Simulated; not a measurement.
# Collinear magnetic orders of YCo4B, part 2 of 2

A self-consistent run ends on one state, which hangs on the start. Several orders of YCo4B are therefore started and their energies compared.

Plane-wave spin-polarised DFT; first run at PBE; each input names its own settings.

So far. Step 2 (Run 1 (ferro ++++++++)): The run ends ferromagnetic, with moments up to 1.64 μB.

### Step 3. Run 2 (antiferro +++−−−−+)

Level of this step: PBE; plane-wave spin-polarised DFT, collinear, default PAW files, self-consistent single point.

Opposed moments come next; the k mesh has the same density, so that energies compare.

Input file input.yaml:

```yaml
crystal:
  lattice:
    - [5.02, 0.0, 0.0]
    - [-2.51, 4.347447527, 0.0]
    - [0.0, 0.0, 6.893]
  atoms:
    - { symbol: "Y", position: [0.0, 0.0, 0.5] }
    - { symbol: "Y", position: [0.0, 0.0, 0.0] }
    - { symbol: Co, position: [0.3333333333, 0.6666666667, 0.0], spin: 2.0 }
    - { symbol: Co, position: [0.6666666667, 0.3333333333, 0.0], spin: 2.0 }
    - { symbol: Co, position: [0.5, 0.0, 0.283], spin: 2.0 }
    - { symbol: Co, position: [0.5, 0.5, 0.283], spin: -2.0 }
    - { symbol: Co, position: [0.0, 0.5, 0.283], spin: -2.0 }
    - { symbol: Co, position: [0.0, 0.5, 0.717], spin: -2.0 }
    - { symbol: Co, position: [0.5, 0.5, 0.717], spin: -2.0 }
    - { symbol: Co, position: [0.5, 0.0, 0.717], spin: 2.0 }
    - { symbol: B, position: [0.3333333333, 0.6666666667, 0.5] }
    - { symbol: B, position: [0.6666666667, 0.3333333333, 0.5] }
magnetization:
  spin_polarized: true
kpoints:
  mp_grid: { grid: [10, 10, 8] }
hamiltonian:
  xc: pbe
scf:
  occupations: { method: fermi_dirac, width: 0.05 }
  lower_state_search: "off"
checkpoint:
  write: ground.run
  compress: false
  write_wavefunctions: false
  write_every: 100000
output:
  write_density: true
  write_potential: true
  elf: true
  volumetric_format: npy
```

Run with:

```sh
> dft run input.yaml --threads 8 --pin off --max-ram 15360MiB --backend cpu --events-out ev --progress --plain --runs-dir out
```

Numbers of over 12 decimals in the logs are rounded to 6 here.

The log of the run:

```text
[...]
Crystal: 12 atoms, lattice volume = 150.434 Å³
Basis set: ecut = 420 eV, 2957 PW (Γ)
Bands: 108, of which v1, the nominal top of the filled ones, is band 82 counted from 1 (81 counted from 0)
Symmetry: 8 space group operations
[...]
k-points: 155 of 800
[...]
Starting moments: Σ|m| = 16 μB on 8 of 12 sites
Starting magnetic order: compensated ferrimagnet; no operation exchanges its spin sublattices
[...]
SCF iter   1: F=—  HF=-49022.701724 eV  |F-HF|=—  |Δ(HF+E_count)|=         —  Δρ=1.04e-1 (↑7.68e-2 ↓1.04e-1)  dr2=2.81e1  dr2_m=4.44e0  M=1.889 μB ∫|m|=11.495 μB  β_m=0.30  ethr=3.10e-3  ⟨swp⟩=4.0  Hψ=99106  notcnv=0  defer=1358
[...]
SCF iter  39: F=-49021.975601 eV  HF=-49021.975601 eV  |F-HF|=1.15e-8  |Δ(HF+E_count)|=   4.88e-9  Δρ=2.26e-6 (↑8.25e-7 ↓2.26e-6)  dr2=1.26e-8  dr2_m=7.36e-10  M=7.470 μB ∫|m|=9.498 μB  ethr=5.52e-11  ⟨swp⟩=1.0  Hψ=64227  notcnv=0
WARN: the starting moments were not kept: 4 of 8 ended reversed and 4 kept their direction, counting a site from 0.1 of the cell's largest site moment. The largest reversed, site 7 (counted from 0, in the order of the report's site_moments_mub), started with -2.0 μB and closes at +8.4e-1 μB in its sphere. The starting moments cancel, and the net magnetisation is 7.5e0 μB in size, over 0.1 of its absolute magnetisatio [...]
SCF 1 converged in 39 iterations: F = -49021.975601 eV  dr2 = 1.26e-8
[...]
SCF converged after 39 iterations
an eigenvalue changed by more than its tolerance at an iteration that met the thresholds in force, so the SCF went on 1 time: the last check found none over its tolerance
Magnetization: 7.4700 μB (85.7350 up, 78.2650 down)
Absolute magnetization: 9.4987 μB (∫|ρ↑−ρ↓|, with the PAW one-centre terms)
[...]
Per-site moments (μB) at R_I (Å): [(-0.123092, 1.195548), (-0.120673, 1.195548), (1.639283, 1.002412), (1.639283, 1.002412), (0.842339, 0.859089), (0.842328, 0.859089), (0.842328, 0.859089), (0.842328, 0.859089), (0.842328, 0.859089), (0.842339, 0.859089), (-0.048294, 0.859089), (-0.048294, 0.859089)]
Free energy (F): -49021.975601 eV
[...]
Internal energy: -49021.846915 eV  (E = F + TS)
E sigma→0 (E₀):  -49021.911258 eV
Entropy (-TS):   -0.128686 eV (-10.724 meV/atom)
Fermi energy:    15.768969 eV
[...]
--- Band table (eV; the first three rows and the last of 310) ---
  k-point 0 ↑: bands = [... 78 lower, 14.9664, 15.0237, 15.2391, 15.2391, 15.2491, 15.3246, 15.3246, 15.7785, ... 22 higher]
  k-point 1 ↑: bands = [... 78 lower, 14.9394, 14.9394, 14.9983, 14.9984, 15.3793, 15.6422, 15.6422, 15.7785, ... 22 higher]
  k-point 2 ↑: bands = [... 78 lower, 14.8848, 14.8848, 14.9031, 14.9031, 15.5248, 15.7786, 15.7846, 15.9964, ... 22 higher]
  k-point 154 ↓: bands = [... 78 lower, 15.7958, 15.8284, 15.9030, 15.9703, 16.0612, 16.1510, 16.1890, 16.4260, ... 22 higher]
```

It took 2.4 min on 8 threads of Arm Neoverse V1, shared host; peak memory 3.3 GiB; 19 min of CPU time.

Site moment by atom:

```
atom  site moment (μB)
  Y1             -0.12
  Y2             -0.12
 Co3              1.64
 Co4              1.64
 Co5              0.84
 Co6              0.84
 Co7              0.84
 Co8              0.84
 Co9              0.84
Co10              0.84
 B11             -0.05
 B12             -0.05
```

The run ends ferromagnetic, with moments up to 1.64 μB; some typed moments turned over.

Spin density in the ac plane at fractional y = 0.000, with atoms of Y and Co within 0.2 Å of it.

Values in e/Å³, 19 rows by 14 columns, each cell a mean:
```
0.0 0.0 0.0 0.0 0.0 0.0 0.0 0.0 0.0 0.0 0.0 0.0 0.0 0.0
0.0 0.0 0.0 0.0 0.0 0.0 0.0 0.0 0.0 0.0 0.0 0.0 0.0 0.0
0.0 0.0 0.0 0.0 0.0 0.0 0.0 0.0 0.0 0.0 0.0 0.0 0.0 0.0
0.0 0.0 0.0 0.0 0.0 0.1 0.2 0.3 0.1 0.0 0.0 0.0 0.0 0.0
0.0 0.0 0.0 0.0 0.0 0.1 1.0 1.9 0.4 0.1 0.0 0.0 0.0 0.0
0.0 0.0 0.0 0.0 0.0 0.2 1.3 2.4 0.5 0.1 0.0 0.0 0.0 0.0
0.0 0.0 0.0 0.0 0.0 0.1 0.3 0.5 0.2 0.0 0.0 0.0 0.0 0.0
0.0 0.0 0.0 0.0 0.0 0.0 0.1 0.1 0.0 0.0 0.0 0.0 0.0 0.0
0.0 0.0 0.0 0.0 0.0 0.0 0.0 0.0 0.0 0.0 0.0 0.0 0.0 0.0
0.0 0.0 0.0 0.0 0.0 0.0 0.0 0.0 0.0 0.0 0.0 0.0 0.0 0.0
0.0 0.0 0.0 0.0 0.0 0.0 0.0 0.0 0.0 0.0 0.0 0.0 0.0 0.0
0.0 0.0 0.0 0.0 0.0 0.0 0.1 0.2 0.1 0.0 0.0 0.0 0.0 0.0
0.0 0.0 0.0 0.0 0.0 0.1 0.7 1.3 0.3 0.0 0.0 0.0 0.0 0.0
0.0 0.0 0.0 0.0 0.0 0.2 1.4 2.7 0.6 0.1 0.0 0.0 0.0 0.0
0.0 0.0 0.0 0.0 0.0 0.1 0.5 0.8 0.2 0.0 0.0 0.0 0.0 0.0
0.0 0.0 0.0 0.0 0.0 0.0 0.1 0.1 0.0 0.0 0.0 0.0 0.0 0.0
0.0 0.0 0.0 0.0 0.0 0.0 0.0 0.0 0.0 0.0 0.0 0.0 0.0 0.0
0.0 0.0 0.0 0.0 0.0 0.0 0.0 0.0 0.0 0.0 0.0 0.0 0.0 0.0
0.0 0.0 0.0 0.0 0.0 0.0 0.0 0.0 0.0 0.0 0.0 0.0 0.0 0.0
```
Columns run along a (5.0 Å), rows up along c (6.9 Å). Atoms in or near the plane, at fractional coordinates: Y at (0.00, 0.50), Y at (0.00, 0.00), Co at (0.50, 0.28), Co at (0.50, 0.72).

Valence density in the ac plane at fractional y = 0.000, with atoms of Y and Co within 0.2 Å of it. It is the smooth field of the valence electrons, not physical close to the nuclei.

Values in e/Å³, 19 rows by 14 columns, each cell a mean:
```
 4  3  1  0  0  0  0  0  0  0  0  1  2  3
 2  1  1  0  0  0  0  0  0  0  0  0  1  2
 1  0  0  0  0  0  1  1  0  0  0  0  0  0
 0  0  0  0  0  1  4  5  2  1  0  0  0  0
 0  0  0  0  0  3 18 30  9  1  0  0  0  0
 0  0  0  0  0  3 23 38 10  1  0  0  0  0
 1  0  0  0  0  1  5  7  3  1  0  0  0  1
 2  2  1  0  0  0  1  1  1  0  0  0  1  2
 4  3  1  0  0  0  0  0  0  0  0  1  2  3
 3  3  1  0  0  0  0  0  0  0  0  1  2  4
 3  2  1  0  0  0  0  0  0  0  0  0  1  3
 1  1  0  0  0  1  2  3  1  0  0  0  1  1
 0  0  0  0  0  2 13 22  7  1  0  0  0  0
 0  0  0  0  1  4 25 43 11  1  0  0  0  0
 0  0  0  0  0  2  8 13  4  1  0  0  0  0
 0  0  0  0  0  0  1  2  1  0  0  0  0  0
 1  1  0  0  0  0  0  0  0  0  0  0  1  1
 3  2  1  0  0  0  0  0  0  0  0  0  1  3
 3  3  1  0  0  0  0  0  0  0  0  1  2  4
```
Columns run along a (5.0 Å), rows up along c (6.9 Å). Atoms in or near the plane, at fractional coordinates: Y at (0.00, 0.50), Y at (0.00, 0.00), Co at (0.50, 0.28), Co at (0.50, 0.72).

ELF in the ac plane at fractional y = 0.000, with atoms of Y and Co within 0.2 Å of it. It is the smooth field of the valence electrons, not physical close to the nuclei.

Values, 19 rows by 14 columns, each cell a mean:
```
0.67 0.83 0.67 0.20 0.20 0.34 0.35 0.35 0.36 0.29 0.14 0.38 0.81 0.76
0.83 0.76 0.40 0.14 0.25 0.35 0.32 0.31 0.34 0.32 0.18 0.19 0.60 0.82
0.46 0.31 0.14 0.18 0.27 0.23 0.19 0.18 0.20 0.26 0.24 0.13 0.20 0.40
0.09 0.10 0.18 0.27 0.22 0.21 0.36 0.44 0.28 0.20 0.26 0.24 0.13 0.09
0.08 0.14 0.28 0.31 0.21 0.34 0.80 0.91 0.58 0.23 0.25 0.33 0.22 0.10
0.07 0.10 0.21 0.29 0.22 0.37 0.86 0.96 0.64 0.25 0.25 0.27 0.15 0.08
0.45 0.31 0.15 0.20 0.22 0.24 0.45 0.55 0.33 0.21 0.23 0.16 0.20 0.40
0.82 0.78 0.42 0.14 0.20 0.19 0.17 0.17 0.18 0.21 0.16 0.21 0.63 0.82
0.64 0.82 0.67 0.18 0.16 0.26 0.27 0.27 0.27 0.23 0.12 0.37 0.81 0.75
0.51 0.80 0.71 0.20 0.15 0.28 0.32 0.33 0.31 0.23 0.11 0.41 0.83 0.68
0.79 0.83 0.56 0.15 0.18 0.22 0.19 0.18 0.21 0.22 0.14 0.29 0.75 0.82
0.71 0.57 0.25 0.16 0.22 0.20 0.26 0.30 0.22 0.20 0.20 0.16 0.39 0.66
0.16 0.12 0.15 0.25 0.22 0.31 0.72 0.85 0.52 0.23 0.25 0.21 0.12 0.14
0.07 0.13 0.27 0.31 0.21 0.38 0.88 0.97 0.67 0.25 0.25 0.32 0.20 0.09
0.07 0.12 0.24 0.30 0.21 0.26 0.57 0.69 0.42 0.20 0.26 0.30 0.18 0.09
0.23 0.15 0.13 0.22 0.25 0.19 0.21 0.23 0.19 0.22 0.26 0.17 0.12 0.19
0.74 0.59 0.25 0.14 0.27 0.30 0.25 0.24 0.27 0.31 0.21 0.14 0.40 0.69
0.80 0.83 0.57 0.16 0.22 0.35 0.36 0.35 0.36 0.31 0.15 0.30 0.76 0.83
0.48 0.79 0.72 0.22 0.18 0.33 0.34 0.33 0.34 0.27 0.14 0.44 0.83 0.66
```
Columns run along a (5.0 Å), rows up along c (6.9 Å). Atoms in or near the plane, at fractional coordinates: Y at (0.00, 0.50), Y at (0.00, 0.00), Co at (0.50, 0.28), Co at (0.50, 0.72).

### Step 4. Start 3: antiferro ++−+−−−+

A self-consistent run from these starting moments shows which magnetic state they lead to.

Edit input.yaml of step 3 so:

```diff
@@ -10,4 +10,4 @@
     - { symbol: Co, position: [0.6666666667, 0.3333333333, 0.0], spin: 2.0 }
-    - { symbol: Co, position: [0.5, 0.0, 0.283], spin: 2.0 }
-    - { symbol: Co, position: [0.5, 0.5, 0.283], spin: -2.0 }
+    - { symbol: Co, position: [0.5, 0.0, 0.283], spin: -2.0 }
+    - { symbol: Co, position: [0.5, 0.5, 0.283], spin: 2.0 }
     - { symbol: Co, position: [0.0, 0.5, 0.283], spin: -2.0 }
@@ -32,6 +32 @@
   write_every: 100000
-output:
-  write_density: true
-  write_potential: true
-  elf: true
-  volumetric_format: npy
```

The log of the run:

```text
[...]
Crystal: 12 atoms, lattice volume = 150.434 Å³
Basis set: ecut = 420 eV, 2957 PW (Γ)
Bands: 108, of which v1, the nominal top of the filled ones, is band 82 counted from 1 (81 counted from 0)
Symmetry: 4 space group operations
[...]
k-points: 155 of 800 (time reversal used)
[...]
Starting moments: Σ|m| = 16 μB on 8 of 12 sites
[...]
Free energy (F): -49021.975601 eV
[...]
Internal energy: -49021.846915 eV  (E = F + TS)
E sigma→0 (E₀):  -49021.911258 eV
Entropy (-TS):   -0.128686 eV (-10.724 meV/atom)
Fermi energy:    15.768974 eV
[...]
[key lines of the parts left out:]
SCF converged after 41 iterations
Magnetization: 7.4700 μB (85.7350 up, 78.2650 down)
```

Run time: 4.1 min. Hardware: 8 threads; peak memory 3.5 GiB; 32 min of CPU time.

Site moment by atom:

```
atom  site moment (μB)
  Y1             -0.12
  Y2             -0.12
 Co3              1.64
 Co4              1.64
 Co5              0.84
 Co6              0.84
 Co7              0.84
 Co8              0.84
 Co9              0.84
Co10              0.84
 B11             -0.05
 B12             -0.05
```

The run ends ferromagnetic, with moments up to 1.64 μB; some typed moments turned over.

### Step 5. Order 4, typed as antiferro +−−+−+−+

input.yaml, the sections that differ from step 4:

```yaml
crystal:
  lattice:
    - [5.02, 0.0, 0.0]
    - [-2.51, 4.347447527, 0.0]
    - [0.0, 0.0, 6.893]
  atoms:
    - { symbol: "Y", position: [0.0, 0.0, 0.5] }
    - { symbol: "Y", position: [0.0, 0.0, 0.0] }
    - { symbol: Co, position: [0.3333333333, 0.6666666667, 0.0], spin: 2.0 }
    - { symbol: Co, position: [0.6666666667, 0.3333333333, 0.0], spin: -2.0 }
    - { symbol: Co, position: [0.5, 0.0, 0.283], spin: -2.0 }
    - { symbol: Co, position: [0.5, 0.5, 0.283], spin: 2.0 }
    - { symbol: Co, position: [0.0, 0.5, 0.283], spin: -2.0 }
    - { symbol: Co, position: [0.0, 0.5, 0.717], spin: 2.0 }
    - { symbol: Co, position: [0.5, 0.5, 0.717], spin: -2.0 }
    - { symbol: Co, position: [0.5, 0.0, 0.717], spin: 2.0 }
    - { symbol: B, position: [0.3333333333, 0.6666666667, 0.5] }
    - { symbol: B, position: [0.6666666667, 0.3333333333, 0.5] }
# magnetization, kpoints, hamiltonian, scf, checkpoint: as in step 4
```

The log of the run:

```text
Engine: dft, aarch64-unknown-linux-gnu
Pseudopotentials: kind: paw
Pseudopotential: Y, paw, valence charge 11, recommended cutoff 420 eV (normal), Y.paw
Pseudopotential: Co, paw, valence charge 17, recommended cutoff 420 eV (normal), Co.paw
Pseudopotential: B, paw, valence charge 3, recommended cutoff 420 eV (normal), B.paw
Functional definition: PBE
  parameter kappa = 0.804
  parameter beta = 0.066725
  exchange = pbe_x(kappa = kappa, mu = beta*pi^2/3)
  correlation = pbe_c(beta = beta)
Crystal: 12 atoms, lattice volume = 150.434 Å³
[...]
SCF iter  41: F=—  HF=-49021.593949 eV  |F-HF|=—  |Δ(HF+E_count)|=   5.50e-6  Δρ=2.23e-4 (↑1.49e-4 ↓2.23e-4)  dr2=1.73e-4  dr2_m=7.56e-6  M=-0.059 μB ∫|m|=3.388 μB  β_m=0.35  ethr=4.92e-8  ⟨swp⟩=2.1  Hψ=54686  notcnv=0  defer=5973
SCF iter  42: F=—  HF=-49021.593956 eV  |F-HF|=—  |Δ(HF+E_count)|=   6.99e-6  Δρ=1.41e-4 (↑8.37e-5 ↓1.41e-4)  dr2=5.66e-5  dr2_m=3.80e-6  M=-0.057 μB ∫|m|=3.387 μB  β_m=0.35  ethr=4.92e-8  ⟨swp⟩=1.0  Hψ=43126  notcnv=0  defer=5973
Error: SIGTERM received: cancelled by the caller after 42 completed SCF iterations
```

The job ended after 6.2 min (8 threads; peak memory 4.7 GiB).

Residual by cycle:

cycle, log10 residual and a bar from the least value:
```
        1        1.4 ##############################
        5        1.0 ############################
        8       -0.8 ##################
       12       -1.1 ################
       16       -1.1 #################
       20       -1.3 ################
       23       -0.9 ##################
       27       -1.3 ################
       31       -2.6 #########
       35       -2.5 #########
       38       -2.5 #########
       42       -4.2
```

The run was cut off at its time limit.

After 42 cycles the residual stands at 5.7e-5.

The program's message: “Error: SIGTERM received: cancelled by the caller after 42 completed SCF iterations”

### Step 6. Run 5 (antiferro ++−++−−−)

The density is converged from the given moments; the state reached depends on that start.

input.yaml, the sections that differ from step 5:

```yaml
crystal:
  lattice:
    - [5.02, 0.0, 0.0]
    - [-2.51, 4.347447527, 0.0]
    - [0.0, 0.0, 6.893]
  atoms:
    - { symbol: "Y", position: [0.0, 0.0, 0.5] }
    - { symbol: "Y", position: [0.0, 0.0, 0.0] }
    - { symbol: Co, position: [0.3333333333, 0.6666666667, 0.0], spin: 2.0 }
    - { symbol: Co, position: [0.6666666667, 0.3333333333, 0.0], spin: 2.0 }
    - { symbol: Co, position: [0.5, 0.0, 0.283], spin: -2.0 }
    - { symbol: Co, position: [0.5, 0.5, 0.283], spin: 2.0 }
    - { symbol: Co, position: [0.0, 0.5, 0.283], spin: 2.0 }
    - { symbol: Co, position: [0.0, 0.5, 0.717], spin: -2.0 }
    - { symbol: Co, position: [0.5, 0.5, 0.717], spin: -2.0 }
    - { symbol: Co, position: [0.5, 0.0, 0.717], spin: -2.0 }
    - { symbol: B, position: [0.3333333333, 0.6666666667, 0.5] }
    - { symbol: B, position: [0.6666666667, 0.3333333333, 0.5] }
# magnetization, kpoints, hamiltonian, scf, checkpoint: as in step 5
```

The log of the run:

```text
[...]
Crystal: 12 atoms, lattice volume = 150.434 Å³
Basis set: ecut = 420 eV, 2957 PW (Γ)
Bands: 108, of which v1, the nominal top of the filled ones, is band 82 counted from 1 (81 counted from 0)
Symmetry: 4 space group operations
[...]
k-points: 155 of 800 (time reversal used)
[...]
Starting moments: Σ|m| = 16 μB on 8 of 12 sites
[...]
Free energy (F): -49021.975601 eV
[...]
Internal energy: -49021.846915 eV  (E = F + TS)
E sigma→0 (E₀):  -49021.911258 eV
Entropy (-TS):   -0.128686 eV (-10.724 meV/atom)
Fermi energy:    15.768988 eV
[...]
[key lines of the parts left out:]
SCF converged after 47 iterations
Magnetization: 7.4701 μB (85.7350 up, 78.2650 down)
```

Wall time 5.2 min (8 threads); peak memory 3.5 GiB; 41 min of CPU time.

The run ends ferromagnetic, with moments up to 1.64 μB; some typed moments turned over.

### Step 7. Ranking

Lowest of the starts tried; no proof of the ground state; «order kept» is no where a typed moment turned over or fell under 0.15 μB. Ranking, by row:

```
       typed order    final state  order kept  energy over the lowest (meV an atom)  energy (meV a magnetic atom)  largest moment (μB)  net moment (μB a cell)  atoms
    ferro ++++++++  ferromagnetic         yes                                     0                             0                1.639                    7.47     12
antiferro ++-+---+  ferromagnetic          no                                     0                             0                1.639                    7.47     12
antiferro +++----+  ferromagnetic          no                                     0                             0                1.639                    7.47     12
antiferro ++-++---  ferromagnetic          no                                     0                             0                1.639                    7.47     12
```

### Step 8. What came out

```json
{
  "lowest state found": "ferromagnetic (typed ferro ++++++++)",
  "largest site moment in that state": "1.64 μB",
  "net moment a cell in that state": "7.47 μB"
}
```

Of the runs that finished, the ferromagnetic state from the start «ferro ++++++++» lies lowest, with moments up to 1.64 μB. 3 of 4 starts lost or turned typed moments, so their energies belong to the state reached, not the one typed. Not in the ranking, since the run did not finish: «antiferro +−−+−+−+».

Caveats: Only free energies at a smearing of 0.05 eV are compared; with states at the Fermi level the differences shift at zero width. Only 1 distinct collinear end states were compared; further patterns, canted and longer-period orders are not in the ranking. The cell is a database entry; whether it is the phase that this substance takes at low temperature was not checked, so the results belong to this structure alone. The program's own search for lower states was off in the run that this rests on.

[Logs and program files are shortened in this print: banners, set-up blocks, solver, clock and traceback lines can be left out without a mark of their own.]

[Logs are printed without paths, hosts, clocks, repeated set-up lines and the standing remarks that a program may print on its own settings, such as how far it seeks lower states.]

[Hosts, paths, dates, database ids (printed as entryN), source tags and the programs' standing remarks are cut or masked in the printed files.]

[Where a cell is said to come from a database of computed structures, the database is the Materials Project.]
